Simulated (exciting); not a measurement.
# Al2O3: the Al K edge from the Bethe–Salpeter equation

How far do the exchange and direct terms reshape the Al K edge of Al2O3?

Main program and level: exciting sodium; X-ray absorption, core-level Bethe-Salpeter equation, exchange and statically screened direct term, Tamm-Dancoff, all-electron LAPW+lo LDA.

## (1) Starting point

The structure is hexagonal, space group P-6m2 (No. 187). The conventional cell has a = 2.884 Å, b = 2.884 Å, c = 9.337 Å, α = 90.00°, β = 90.00°, γ = 120.00°. Nearest to Al lie 6 O at 1.80 to 2.18 Å. Nearest to O lie 3 Al at 1.80 Å. O has 6 Al at 2.18 Å nearest. Farther neighbours and most contacts between anions are not listed.

Structure file:

```cif
data_structure
_symmetry_space_group_name_H-M 'P 1'
_symmetry_Int_Tables_number 1
_cell_length_a 2.8843
_cell_length_b 2.8843
_cell_length_c 9.3368
_cell_angle_alpha 90.000
_cell_angle_beta 90.000
_cell_angle_gamma 120.000
_cell_volume 67.27
loop_
_atom_site_label
_atom_site_type_symbol
_atom_site_fract_x
_atom_site_fract_y
_atom_site_fract_z
_atom_site_occupancy
Al1 Al 0.00000 0.00000 0.85001 1
Al2 Al 0.00000 0.00000 0.14999 1
O3 O 0.33333 0.66667 0.77768 1
O4 O 0.66667 0.33333 0.00000 1
O5 O 0.33333 0.66667 0.22232 1
```

Differences between curves are given as r.m.s. difference over r.m.s. height.

## (2) Ground state

The species files are the program's own, with muffin-tin radii set in the input.

Contents of input.xml:

```
<input>
  <title>Al2O3</title>
  <structure speciespath="." autormt="false" epslat="1.0e-5">
    <crystal>
      <basevect>5.4505842057 0.0000000000 0.0000000000</basevect>
      <basevect>-2.7252921030 4.7203443876 0.0000000000</basevect>
      <basevect>0.0000000000 0.0000000000 17.6439088190</basevect>
    </crystal>
    <species speciesfile="Al.xml" rmt="1.910">
      <atom coord="0.0000000000 0.0000000000 0.8500076700"/>
      <atom coord="0.0000000000 0.0000000000 0.1499923300"/>
    </species>
    <species speciesfile="O.xml" rmt="1.384">
      <atom coord="0.3333333333 0.6666666667 0.7776830800"/>
      <atom coord="0.6666666667 0.3333333333 0.0000000000"/>
      <atom coord="0.3333333333 0.6666666667 0.2223169200"/>
    </species>
  </structure>
  <groundstate do="fromscratch" xctype="LDA_PW" ngridk="6 6 2" rgkmax="7" gmaxvr="14" nempty="8" swidth="0.001" maxscl="100" epsengy="1e-5"/>
</input>
```

Command:

```bash
$ OMP_NUM_THREADS=1 mpirun -n 2 exciting
```

Log:

```text
EXCITING SODIUM started
********************************************************************************
* Ground-state run starting from atomic densities                              *
********************************************************************************
+ Starting initialization                                                      +
 Lattice vectors (cartesian) :
      5.4505842057      0.0000000000      0.0000000000
     -2.7252921030      4.7203443876      0.0000000000
      0.0000000000      0.0000000000     17.6439088190
 Reciprocal lattice vectors (cartesian) :
      1.1527544700      0.6655431036     -0.0000000000
      0.0000000000      1.3310862071      0.0000000000
      0.0000000000     -0.0000000000      0.3561107333
 Unit cell volume                           :     453.9536822937
 Brillouin zone volume                      :       0.5464218556
 Species :    1 (Al)
     parameters loaded from                 :    Al.xml
     name                                   :    aluminium
     nuclear charge                         :     -13.00000000
     electronic charge                      :      13.00000000
     atomic mass                            :   49184.33493000
     muffin-tin radius                      :       1.91000000
     # of radial points in muffin-tin       :     300
     atomic positions (lattice) :
       1 :   0.00000000  0.00000000  0.00000000
       2 :   0.00000000  0.00000000  0.29998466
 Species :    2 (O)
     parameters loaded from                 :    O.xml
     name                                   :    oxygen
     nuclear charge                         :      -8.00000000
     electronic charge                      :       8.00000000
     atomic mass                            :   29165.12203000
     muffin-tin radius                      :       1.38400000
     # of radial points in muffin-tin       :     250
     atomic positions (lattice) :
       1 :   0.33333333  0.66666667  0.92767541
       2 :   0.66666667  0.33333333  0.14999233
       3 :   0.33333333  0.66666667  0.37230925
 Total number of atoms per unit cell        :       5
 Spin treatment                             :    spin-unpolarised
 Number of Bravais lattice symmetries       :      24
 Number of crystal symmetries               :      12
 k-point grid                               :       6    6    2
 Total number of k-points                   :      20
 k-point set is reduced with crystal symmetries
 R^MT_min * |G+k|_max (rgkmax)              :       7.00000000
 Species with R^MT_min                      :       2 (O)
 Maximum |G+k| for APW functions            :       5.05780347
 Maximum |G| for potential and density      :      14.00000000
 G-vector grid sizes                        :      25    25    80
 Total number of G-vectors                  :   20947
 Maximum angular momentum used for
     APW functions                          :       8
     computing H and O matrix elements      :       8
     potential and density                  :       8
     inner part of muffin-tin               :       2
 Total nuclear charge                       :     -50.00000000
 Total electronic charge                    :      50.00000000
 Total core charge                          :      14.00000000
 Total valence charge                       :      36.00000000
 Number of empty states                     :       8
 Total number of valence states             :      27
 Maximum Hamiltonian size                   :    1045
 Maximum number of plane-waves              :    1019
 Total number of local-orbitals             :      26
 Exchange-correlation type                  :       3
     Perdew-Wang, Phys. Rev. B 45, 13244 (1992)
 Smearing scheme                            :    Gaussian
 Smearing width                             :       0.00100000
 Using multisecant Broyden potential mixing
+ Ending initialization                                                        +
********************************************************************************
* Groundstate module started                                                   *
********************************************************************************
 Output level for this task is set to normal
+ Self-consistent loop started                                                 +
 Density and potential initialised from atomic data
+ SCF iteration number :    1                                                  +
 Total energy                               :      -715.32741825
 _______________________________________________________________
 Fermi energy                               :         0.03639610
 Kinetic energy                             :       705.20318179
 Coulomb energy                             :     -1359.91673053
 Exchange energy                            :       -56.89104390
 Correlation energy                         :        -3.72282561
 DOS at Fermi energy (states/Ha/cell)       :         0.00000000
 Electron charges :
     core                                   :        14.00000000
     core leakage                           :         0.00482530
     valence                                :        36.00000000
     interstitial                           :         7.78983870
     charge in muffin-tin spheres :
                  atom     1    Al          :        10.69324783
                  atom     2    Al          :        10.69324783
                  atom     3     O          :         7.03258451
                  atom     4     O          :         6.75849662
                  atom     5     O          :         7.03258451
     total charge in muffin-tins            :        42.21016130
     total charge                           :        50.00000000
 Estimated fundamental gap                  :         0.24176468
        valence-band maximum at    1      0.0000  0.0000  0.0000
     conduction-band minimum at    1      0.0000  0.0000  0.0000
[... further iterations ...]
| Convergence targets achieved. Performing final SCF iteration                 +
 Total energy                               :      -708.59055625
 _______________________________________________________________
 Fermi energy                               :         0.10969496
 Kinetic energy                             :       707.68445188
 Coulomb energy                             :     -1356.41177582
 Exchange energy                            :       -56.17174108
 Correlation energy                         :        -3.69149123
 DOS at Fermi energy (states/Ha/cell)       :         0.00000000
 Electron charges :
     core                                   :        14.00000000
     core leakage                           :         0.00457599
     valence                                :        36.00000000
     interstitial                           :         8.72870559
     charge in muffin-tin spheres :
                  atom     1    Al          :        10.88066802
                  atom     2    Al          :        10.88066802
                  atom     3     O          :         6.53790281
                  atom     4     O          :         6.43415274
                  atom     5     O          :         6.53790281
     total charge in muffin-tins            :        41.27129441
     total charge                           :        50.00000000
 Estimated fundamental gap                  :         0.17531912
        valence-band maximum at    2      0.1667  0.0000  0.0000
     conduction-band minimum at    1      0.0000  0.0000  0.0000
+ Self-consistent loop stopped                                                 +
 STATE.OUT is written
********************************************************************************
* Groundstate module stopped                                                   *
********************************************************************************
 Total time spent (seconds)                 :       213.73
| EXCITING SODIUM stopped                                                      =
```

It took 3.6 min on 2 MPI ranks of Intel Xeon Platinum 8259CL at 2.50GHz (Skylake/Cascade Lake), shared host.

The mesh shows a gap of 4.77 eV. Core levels (Dirac, from the valence top):

```tsv
atom	level	energy (eV)
Al	1s1/2	-1496.4
Al	2s1/2	-99.7
O	1s1/2	-499.3
```

## (3) A richer basis for the empty states

Each species file gets more local orbitals, built from u and its energy derivative at 0.15 Ha and u at 0.9 Ha.

input.xml is that of step 2.

Contents of SPECIES.xml, added lines:

```
<lo l="L">  <!-- L = 0, 1, 2 -->
  <wf matchingOrder="0" trialEnergy="0.1500" searchE="false"/>
  <wf matchingOrder="1" trialEnergy="0.1500" searchE="false"/>
  <wf matchingOrder="0" trialEnergy="0.9000" searchE="false"/>
</lo>
```

Command:

```bash
$ OMP_NUM_THREADS=1 mpirun -n 2 exciting
```

Log:

```text
EXCITING SODIUM started
********************************************************************************
* Ground-state run starting from atomic densities                              *
********************************************************************************
+ Starting initialization                                                      +
[... lattice and species ...]
 Spin treatment                             :    spin-unpolarised
 Number of Bravais lattice symmetries       :      24
[...]
valence-band maximum at    6      0.8333  0.0000  0.0000
     conduction-band minimum at    1      0.0000  0.0000  0.0000
+ Self-consistent loop stopped                                                 +
 STATE.OUT is written
********************************************************************************
* Groundstate module stopped                                                   *
********************************************************************************
 Total time spent (seconds)                 :       209.63
| EXCITING SODIUM stopped                                                      =
[key lines of the parts left out:]
Total energy                               :      -708.59258973
Fermi energy                               :         0.11029447
```

The job ended after 3.5 min (2 MPI ranks).

Against the first ground state the total energy moves by -11 meV an atom and the gap by 0.00 eV.

(Part 1 of 3 ends here.)

[Banner, clock and machine lines of the logs are left out without a mark of their own.]

[Logs are printed without paths, hosts, clocks, repeated set-up lines and the standing remarks that a program may print on its own settings, such as how far it seeks lower states.]

[Hosts, paths, dates, database ids (printed as entryN), source tags and the programs' standing remarks are cut or masked in the printed files.]
